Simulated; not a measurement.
# WS2 (layers cut from the bulk crystal): the gap up the ladder of methods

Aim: the gap of WS2 (layers cut from the bulk crystal) at several levels of theory on one structure, with the time that each takes.

Main program and level: unnamed code; density functionals, hybrids and G0W0, plane waves, PAW.

**1. The starting structure**

The cell holds 6 atoms: 4 S and 2 W. Its edges and angles: a = 3.157 Å, b = 3.157 Å, c = 41.700 Å, α = 90.0°, β = 90.0°, γ = 120.0°. It derives from WS2. Regions: layer 1, 3 atoms (2 S and 1 W); layer 2, 3 atoms (2 S and 1 W). Vacuum lies along c.

The structure was relaxed with PBE-D3(BJ). The runs that relaxed it are not among those shown. Spin-orbit coupling is left out unless a step names it. The Coulomb interaction is cut off across the vacuum.

**2. PBE on the 9×9×1 mesh**

Levels along a band path, at the cheap level, show where the edges lie and whether the meshes to come will hold them.

This step: DFT, PBE, plane waves, PAW; PAW set soft_1.

File input.yaml:

```yaml
crystal:
  lattice:
    - [3.1571023011, 0.0, 0.0]
    - [-1.5785511505, 2.7341307951, 0.0]
    - [0.0, 0.0, 41.7]
  atoms:
    - { symbol: S, position: [0.6666666667, 0.3333333333, 0.3892577191] }
    - { symbol: W, position: [0.3333333333, 0.6666666667, 0.4270625379] }
    - { symbol: S, position: [0.6666666667, 0.3333333333, 0.4648236041] }
    - { symbol: S, position: [0.3333333333, 0.6666666667, 0.5351763959] }
    - { symbol: W, position: [0.6666666667, 0.3333333333, 0.5729374621] }
    - { symbol: S, position: [0.3333333333, 0.6666666667, 0.6107422809] }
  periodic: [true, true, false]
kpoints:
  mp_grid: { grid: [9, 9, 1] }
  band_path:
    path:
      - [0, 0, 0]
      - [0.5, 0, 0]
      - [0.3333333333333, 0.3333333333333, 0]
      - [0, 0, 0]
    npoints: 10
hamiltonian:
  xc: pbe
  pseudopotentials: { kind: paw, paw: { folder: soft_1 } }
scf:
  occupations: { method: fermi_dirac, width: 0.02 }
  n_extra_bands: 6
output:
  eigenvalues: true
  write_density: true
  write_potential: true
  elf: true
  volumetric_format: npy
```

On the command line:

```bash
> dft run input.yaml --threads 2 --pin off --max-ram 73728MiB --backend cuda --events-out ev --progress --plain --runs-dir out --devices 1 --max-vram 13GiB
```

Numbers of over 12 decimals in the logs are rounded to 6 here.

Output:

```text
scf.n_extra_bands = 6 over 26 filled bands (N_el = 52.0): the run solves 32 bands
GPUs: using 1 of 1 available (devices: 1).
Engine: dft, x86_64-unknown-linux-gnu
Pseudopotentials: kind: paw
Pseudopotential: S, paw, valence charge 6, recommended cutoff 420 eV (normal), soft_1/S.paw
Pseudopotential: W, paw, valence charge 14, recommended cutoff 420 eV (normal), soft_1/W.paw
Functional definition: PBE
  parameter kappa = 0.804
  parameter beta = 0.066725
  exchange = pbe_x(kappa = kappa, mu = beta*pi^2/3)
  correlation = pbe_c(beta = beta)
device memory: the entry about to start is reckoned to put 3.0 GiB on a device that reports 38.9 GiB free (of which the cap on the GPU budget leaves the run 13.0 GiB)
GPU FFT provider: cuFFT
GPU libraries: cuBLAS 13.8.2, cuFFT 12.4.0, cuSOLVER 12.3.4
Crystal: 6 atoms, lattice volume = 359.952 Å³
Basis set: ecut = 420 eV, 6919 PW (Γ)
Bands: 32, of which v1, the nominal top of the filled ones, is band 26 counted from 1 (25 counted from 0)
Symmetry: 12 space group operations
Space group: P-3m1 (ITA 164), of the structure as read, at distance tolerance 7.1e-5 Å
k-points: 12 of 81
Non-local potential: S, projectors of the file, l = 0: 2, l = 1: 2, l = 2: 1
Non-local potential: W, projectors of the file, l = 0: 3, l = 1: 2, l = 2: 2, l = 3: 1
PAW form: soft (Blöchl's): semilocal exchange-correlation on the pseudo side does not see the compensation charge
PAW one-centre angular grid: S, 110 points (default); XC on 64 Gauss nodes
PAW one-centre angular grid: W, 590 points (default); XC on 64 Gauss nodes
Initial density: superposition of atomic densities (neutral atoms: chi_scale 0, normalization atom)
Initial wavefunctions: pseudopotential atomic-orbital guess
GPU buffer pool allocated for 165888 grid points (all kernels)
GPU transforms: local potential and band sums: pruned to the plane-wave sphere, on 24×24×288
Functional: x = pbe(κ = 0.804, μ = 0.219515), c = pbe(β = 0.066725)
SCF iter   1: F=—  HF=-24385.791093 eV  |F-HF|=—  |Δ(HF+E_count)|=         —  Δρ=2.55e-2  dr2=2.65e0  ethr=3.10e-3  ⟨swp⟩=16.4  Hψ=3284  notcnv=0
preconditioner: auto → Resta (q_TF=auto, 1.976 Å⁻¹)  ε∞=2.8  [insulator: Δε(μ)=1.443 eV  Ē_g=8.745 eV  σ=0.020 eV  W_gap=1.00  n_scr=26 (ndim 8)  ℏωp=11.7 eV  f_vac=0.687  D(μ)=0.00/eV (n_scr^D=0)  ε∞_Penn≈2.8  vacuum switching on, ρ_ref=5.5e-3 e/Å³]
SCF iter   2: F=—  HF=-24385.088144 eV  |F-HF|=—  |Δ(HF+E_count)|=   7.03e-1  Δρ=1.08e-2  dr2=6.13e-1  ethr=3.10e-3  ⟨swp⟩=4.2  Hψ=1081  notcnv=0
SCF iter   3: F=—  HF=-24385.014275 eV  |F-HF|=—  |Δ(HF+E_count)|=   7.39e-2  Δρ=6.41e-3  dr2=2.08e-1  ethr=1.18e-3  ⟨swp⟩=4.1  Hψ=827  notcnv=0
SCF iter   4: F=—  HF=-24384.980360 eV  |F-HF|=—  |Δ(HF+E_count)|=   3.39e-2  Δρ=1.89e-3  dr2=8.83e-3  ethr=4.00e-4  ⟨swp⟩=3.8  Hψ=893  notcnv=0
SCF iter   5: F=—  HF=-24384.981530 eV  |F-HF|=—  |Δ(HF+E_count)|=   1.17e-3  Δρ=4.47e-4  dr2=1.36e-3  ethr=1.70e-5  ⟨swp⟩=3.2  Hψ=966  notcnv=0
SCF iter   6: F=—  HF=-24384.981541 eV  |F-HF|=—  |Δ(HF+E_count)|=   1.10e-5  Δρ=1.55e-4  dr2=6.76e-4  ethr=2.61e-6  ⟨swp⟩=3.7  Hψ=867  notcnv=0
SCF iter   7: F=—  HF=-24384.981575 eV  |F-HF|=—  |Δ(HF+E_count)|=   3.39e-5  Δρ=1.02e-4  dr2=1.85e-4  ethr=1.30e-6  ⟨swp⟩=3.2  Hψ=653  notcnv=0
SCF iter   8: F=—  HF=-24384.981331 eV  |F-HF|=—  |Δ(HF+E_count)|=   2.44e-4  Δρ=4.46e-5  dr2=3.25e-5  ethr=3.55e-7  ⟨swp⟩=1.8  Hψ=488  notcnv=0
SCF iter   9: F=—  HF=-24384.981702 eV  |F-HF|=—  |Δ(HF+E_count)|=   3.71e-4  Δρ=7.37e-6  dr2=1.02e-6  ethr=6.25e-8  ⟨swp⟩=3.1  Hψ=683  notcnv=0
SCF iter  10: F=-24384.981702 eV  HF=-24384.981702 eV  |F-HF|=6.35e-8  |Δ(HF+E_count)|=   1.50e-8  Δρ=2.01e-6  dr2=8.34e-8  ethr=1.92e-10  ⟨swp⟩=5.5  Hψ=2031  notcnv=0
SCF 1 converged in 10 iterations: F = -24384.981702 eV  dr2 = 8.34e-8
[...]
device memory: the entry about to start is reckoned to put 2.7 GiB on a device that reports 38.3 GiB free (of which the cap on the GPU budget leaves the run 13.0 GiB)
NSCF: frozen V_eff on 31 k-points
WARN: The output density's exchange-correlation potential varies sharply where the density is thin. Do not read a vacuum level from v_tot or v_xc, or from such a field of the output density. On a cell that repeats whose density bears no net charge and no dipole along the vacuum's axis use v_es (v_loc + v_h of the components); under efield.dipole_correction with no amplitude use v_es + v_field, which holds any externa [...]
SCF converged after 10 iterations
Free energy (F): -24384.981702 eV
Harris-Foulkes:  -24384.981702 eV  (|F-HF|=6.35e-8)
Internal energy: -24384.981702 eV  (E = F + TS)
E sigma→0 (E₀):  -24384.981702 eV
Fermi energy:    -4.565905 eV
--- Per-component energies (eV) ---
  E_band       = -1244.911046
  E_kinetic    = 1269.301423
  E_local      = -191946.070577  (includes V_loc(G=0)·N_el)
  E_nonlocal   = 87.687473
  E_hartree    = 95250.994799
  E_xc         = -892.229369
  E_vxc        = -795.319687  (∫ρ·V_xc dr)
  E_paw        = -19589.426267  (= ΣΔE_a)
  E_vpaw       = -362.554346  (= ΣTr[D̂ρ^β])
  E_aug_tail   = 0.000309  (compensation charges beyond the density's cutoff)
  E_ewald      = 91434.760507
  E_smearing   = -0.000000  (= −TS)
  E_closure    = 0.000000  (closes the sum)
  Σ components = -24384.981702   (vs F -24384.981702, Δ=0.00e0)
--- Band table (eV; the first three rows and the last of 12) ---
  k-point 0: bands = [... 22 lower, -7.2440, -7.2440, -6.0147, -5.2662, -2.7681, -2.7681, -2.7502, -2.7502, ... 2 higher]
  k-point 1: bands = [... 22 lower, -7.2043, -6.8469, -6.0608, -5.5699, -3.0839, -2.9688, -2.8912, -2.8677, ... 2 higher]
  k-point 2: bands = [... 22 lower, -7.4625, -7.0667, -6.4532, -6.3817, -3.5728, -3.1523, -3.1464, -3.0071, ... 2 higher]
  k-point 11: bands = [... 22 lower, -8.0860, -8.0860, -5.7589, -5.6389, -3.7599, -3.7599, -2.7652, -2.0900, ... 2 higher]
```

Run time: 6.2 s. Hardware: 1 × NVIDIA H100 80GB HBM3 (shared by 6 runs) with 2 threads of AMD EPYC 7R13 (Zen 3), shared host; peak memory 1 GiB; 4.9 s of CPU time.

This step gave:

```yaml
filled_bands: 26
gap: 1.354 eV
valence_top_at: Γ
conduction_bottom_at: k = (0.167, 0.167, 0.000)
least_direct_gap: 1.879 eV
cell_height: 41.70 Å
thickness_between_outer_atoms: 9.236 Å
ionisation_potential_top_face: 5.266 eV
electron_affinity_top_face: 3.912 eV
```

The gap is indirect, with the least direct gap 0.52 eV higher.

**3. PBE+SOC on the 9×9×1 mesh**

The many-body steps leave out spin-orbit coupling, so its effect is taken from a two-component run, with twice the bands.

This step: DFT, PBE with spin-orbit coupling, plane waves, PAW; PAW set soft_1.

Changes to input.yaml since step 2:

```diff
@@ -17,18 +17,17 @@
     path:
-      - [0, 0, 0]
-      - [0.5, 0, 0]
-      - [0.3333333333333, 0.3333333333333, 0]
-      - [0, 0, 0]
-    npoints: 10
+      - [0.0, 0.0, 0.0]
+      - [0.5, 0.0, 0.0]
+      - [0.3333333333, 0.3333333333, 0.0]
+      - [0.1666666667, 0.1666666667, 0.0]
+    npoints: 1
 hamiltonian:
   xc: pbe
-  pseudopotentials: { kind: paw, paw: { folder: soft_1 } }
+  pseudopotentials: { kind: paw_fr, paw: { folder: soft_1 } }
 scf:
-  occupations: { method: fermi_dirac, width: 0.02 }
-  n_extra_bands: 6
+  occupations: { method: fixed }
+  n_extra_bands: 12
+magnetization:
+  noncollinear: true
+  spin_orbit: true
 output:
   eigenvalues: true
-  write_density: true
-  write_potential: true
-  elf: true
-  volumetric_format: npy
```

Output:

```text
[...]
GPUs: using 1 of 1 available (devices: 1).
[...]
non-collinear run that drives no moment, with spin-orbit: no starting moment large enough to seed its density (crystal.atoms[].spin), no starting occupations that ask for one, no magnetisation constraint and no magnetic field, so the semilocal B_xc is pinned to zero
[...]
GPU FFT provider: cuFFT
GPU libraries: cuBLAS 13.8.2, cuFFT 12.4.0, cuSOLVER 12.3.4
Crystal: 6 atoms, lattice volume = 359.952 Å³
Basis set: ecut = 420 eV, 6919 PW (Γ)
Bands: 64, of which v1, the nominal top of the filled ones, is band 52 counted from 1 (51 counted from 0)
Symmetry: 12 space group operations + 12 with time reversal
[...]
k-points: 12 of 81
Projection manifold: j_resolved (fully-relativistic pseudo-atomic orbitals)
[...]
GPU buffer pool allocated for 165888 grid points (all kernels)
[...]
site 1: m = (+0.0000, +0.0000, +0.0000) μB, |m| = 0.0000 μB  (R = 0.99 Å)
  site 2: m = (+0.0000, +0.0000, +0.0000) μB, |m| = 0.0000 μB  (R = 0.99 Å)
  site 3: m = (+0.0000, +0.0000, +0.0000) μB, |m| = 0.0000 μB  (R = 0.99 Å)
  site 4: m = (+0.0000, +0.0000, +0.0000) μB, |m| = 0.0000 μB  (R = 0.99 Å)
  site 5: m = (+0.0000, +0.0000, +0.0000) μB, |m| = 0.0000 μB  (R = 0.99 Å)
Free energy (F): -24434.232196 eV
[...]
Internal energy: -24434.232196 eV  (E = F + TS)
E sigma→0 (E₀):  -24434.232196 eV
Fermi energy:    -5.245478 eV
[...]
--- Band table (eV; the first three rows and the last of 12) ---
  k-point 0: bands = [... 48 lower, -5.9793, -5.9793, -5.2455, -5.2455, -2.8441, -2.8441, -2.8387, -2.8387, ... 8 higher]
  k-point 1: bands = [... 48 lower, -6.0341, -6.0341, -5.5521, -5.5521, -3.1541, -3.1541, -3.0652, -3.0652, ... 8 higher]
  k-point 2: bands = [... 48 lower, -6.4309, -6.4309, -6.3602, -6.3602, -3.6141, -3.6141, -3.2640, -3.2640, ... 8 higher]
  k-point 11: bands = [... 48 lower, -5.9076, -5.9076, -5.4732, -5.4732, -3.8039, -3.8039, -3.7646, -3.7646, ... 8 higher]
[key lines of the parts left out:]
SCF converged after 10 iterations
Magnetization: |M| = 0.0000 μB,  M = (+0.0000, +0.0000, +0.0000) μB
```

Wall time 4.5 s (1 × NVIDIA H100 80GB HBM3 (shared by 6 runs) with 2 threads); peak memory 1 GiB.

Numbers from this step:

| Item | Value |
| --- | --- |
| gap | 1.291 eV |
| valence top at | Γ |
| conduction bottom at | k = (0.167, 0.167, 0.000) |
| least direct gap | 1.669 eV |
| cell height | 41.70 Å |
| thickness between outer atoms | 9.236 Å |
| ionisation potential (top face) | 5.245 eV |
| electron affinity (top face) | 3.955 eV |

The gap stands −0.06 eV against PBE.

**4. HSE06 on the 9×9×1 mesh**

HSE06 mixes in a quarter of exact exchange at short range. Exchange couples all pairs of k points, which makes a full band path dear, so levels are read on the mesh and at chosen points.

This step: DFT, HSE06, plane waves, PAW; PAW set soft_1.

Changes to input.yaml since step 3:

```diff
@@ -23,10 +23,7 @@
 hamiltonian:
-  xc: pbe
-  pseudopotentials: { kind: paw_fr, paw: { folder: soft_1 } }
+  xc: hse06
+  pseudopotentials: { kind: paw, paw: { folder: soft_1 } }
 scf:
   occupations: { method: fixed }
-  n_extra_bands: 12
-magnetization:
-  noncollinear: true
-  spin_orbit: true
+  n_extra_bands: 6
 output:
```

Output:

```text
[...]
GPUs: using 1 of 1 available (devices: 1).
[...]
davidson cushion auto → on  (no smearing: the cushion is to keep the highest requested band from converging to the state above it; pin scf.eigensolver.cushion to override)
[...]
GPU FFT provider: cuFFT
GPU libraries: cuBLAS 13.8.2, cuFFT 12.4.0, cuSOLVER 12.3.4
Crystal: 6 atoms, lattice volume = 359.952 Å³
Basis set: ecut = 420 eV, 6919 PW (Γ)
[...]
k-point 0: bands = [... 22 lower, -7.8691, -7.8691, -6.4750, -5.6680, -2.4553, -2.4553, -2.4242, -2.4242, ... 2 higher]
  k-point 1: bands = [... 22 lower, -7.8769, -7.5178, -6.5412, -6.0069, -2.8309, -2.7006, -2.6067, -2.5679, ... 2 higher]
  k-point 2: bands = [... 22 lower, -8.2042, -7.7792, -6.9874, -6.9085, -3.3680, -2.9150, -2.9133, -2.7594, ... 2 higher]
  k-point 11: bands = [... 22 lower, -8.9232, -8.9232, -6.1668, -6.0378, -3.6684, -3.6684, -2.4287, -1.6796, ... 2 higher]
  the weakly bound empty levels are not read free of the cell's end (exact_exchange)
[key lines of the parts left out:]
Free energy (F): -24388.936646 eV
Fermi energy:    -5.667983 eV
```

Elapsed: 35 s, on 1 × NVIDIA H100 80GB HBM3 (shared by 6 runs) with 2 threads; peak memory 1.9 GiB.

This step gave:

- gap: 1.922 eV
- valence top at: Γ
- conduction bottom at: k = (0.167, 0.167, 0.000)
- least direct gap: 2.369 eV
- ionisation potential (top face): 5.668 eV
- electron affinity (top face): 3.746 eV

The gap stands +0.57 eV against PBE.

**5. G0W0@PBE, 9×9×1 mesh, 478 empty bands, screening to 70 eV, PAW set soft_1 files**

Now the one-shot GW correction: screening in the RPA, then the self-energy of the levels asked for. This step takes PAW set soft_1 files.

This step: G0W0 on PBE, plane waves, PAW; PAW set soft_1.

Changes to input.yaml since step 4:

```diff
@@ -15,11 +15,4 @@
   mp_grid: { grid: [9, 9, 1] }
-  band_path:
-    path:
-      - [0.0, 0.0, 0.0]
-      - [0.5, 0.0, 0.0]
-      - [0.3333333333, 0.3333333333, 0.0]
-      - [0.1666666667, 0.1666666667, 0.0]
-    npoints: 1
 hamiltonian:
-  xc: hse06
+  xc: pbe
   pseudopotentials: { kind: paw, paw: { folder: soft_1 } }
@@ -27,4 +20,8 @@
   occupations: { method: fixed }
-  n_extra_bands: 6
-output:
-  eigenvalues: true
+  convergence: { dr2_threshold: 1.0e-10 }
+gw:
+  n_empty_bands: 478
+  ecut_chi: 70.0
+  qp_bands: [v2, c2]
+  qp_kpoints: band_edges
+  screening: { model: contour_deformation }
```

Output:

```text
GPUs: using 1 of 1 available (devices: 1).
[...]
GPU FFT provider: cuFFT
GPU libraries: cuBLAS 13.8.2, cuFFT 12.4.0, cuSOLVER 12.3.4
Crystal: 6 atoms, lattice volume = 359.952 Å³
Basis set: ecut = 420 eV, 6919 PW (Γ)
Bands: 32, of which v1, the nominal top of the filled ones, is band 26 counted from 1 (25 counted from 0)
[... 1 set-up line as in the run before ...]
[...]
k-points: 12 of 81
[...]
1    28     -2.9688   -13.4593    -3.7605   -17.8271  0.7441    -2.3527    -2.3615  root
[...]
11    25     -5.7589   -18.6476     0.6023   -17.9458  0.7510    -5.8585    -5.8583  root
    11    26     -5.6388   -18.9187     0.5571   -18.2900  0.7510    -5.7104    -5.7104  root
    11    27     -3.7598   -15.8446    -3.4748   -19.9125  0.7512    -3.1603    -3.1667  root
    11    28     -3.7598   -15.8446    -3.4748   -19.9125  0.7512    -3.1603    -3.1667  root
[key lines of the parts left out:]
SCF converged after 14 iterations
Free energy (F): -24384.981702 eV
Fermi energy:    -5.266244 eV
```

Run time: 58 s. Hardware: 1 × NVIDIA H100 80GB HBM3 (shared by 6 runs) with 2 threads; peak memory 2.4 GiB; 92 s of CPU time.

This step gave:

* bands summed: 504
* plane waves in the screening matrix: 477
* G0W0 gap on the mesh: 2.042 eV
* k of the valence top: 0, 0, 0
* k of the conduction bottom: 0.1111, 0.2222, 0
* starting gap on the mesh: 1.451 eV
* least direct G0W0 gap on the computed points: 2.544 eV

The gap on the mesh goes from 1.45 eV to 2.04 eV, a correction of +0.59 eV. Between the two edge states, bare exchange in place of the xc potential would open the gap by 4.88 eV, and correlation takes back 4.29 eV. The start differs from the 1.35 eV found before because this mesh misses an edge.

**6. Gap and cost by level**

Times are wall times on 1 × NVIDIA H100 80GB HBM3 (shared by 6 runs) with 2 threads of AMD EPYC 7R13 (Zen 3), shared host, good to a factor of about two. G0W0 rows are gaps on the mesh, lowered by the amount that the mesh misses the start's edges, a rough step that assumes the same correction there, and left as they are where G0W0 moved an edge. Each GW time includes its own self-consistent start, and the row with a band path holds that path's cost.

| level | mesh | empty bands, cutoff | gap (eV) | least direct gap (eV) | time |
| --- | --- | --- | --- | --- | --- |
| PBE | 9×9×1 | - | 1.35 | 1.88 | 6.2 s |
| PBE+SOC | 9×9×1 | - | 1.29 | 1.67 | 4.5 s |
| HSE06 | 9×9×1 | - | 1.92 | 2.37 | 35 s |
| G0W0@PBE | 9×9×1 | 478, 70 eV | 1.94 | - | 58 s |

**7. Results**

* PBE: 1.35 eV
* PBE+SOC: 1.29 eV
* HSE06: 1.92 eV
* G0W0@PBE: 1.94 eV (504 bands)
* how G0W0 is read: gap on the mesh, lowered by the amount that the mesh misses the start's edges, a rough step that assumes the same correction there
* known limits: not at the basis limit; coarse mesh for a sheet; no spin-orbit coupling

In words: The lowest rung within 0.25 eV of G0W0@PBE is HSE06 (1.92 eV). Of the functionals, HSE06 lies nearest G0W0@PBE (−0.02 eV). Spin-orbit coupling changes the PBE gap by −0.06 eV; only rows marked SOC hold it. Bands and cutoff are finite, so the gap is not at the basis limit. The miss can reach some tenths of an eV and take either sign; the mesh is an error of its own. The mesh in the plane is coarse for a sheet; gap and any exciton binding can still move on denser ones.

[Paths, hosts, dates, memory and timing lines, banners, echoed tables and standing remarks are left out of the program output.]

[Logs are printed without paths, hosts, clocks, repeated set-up lines and the standing remarks that a program may print on its own settings, such as how far it seeks lower states.]

[Runs of the session that timed out or met a known fault of the program may be left out.]

[Cells called generated may have been cut or substituted from an entry of the Crystallography Open Database or the Materials Project.]

[Hosts, paths, dates, database ids (printed as entryN), source tags and the programs' standing remarks are cut or masked in the printed files.]
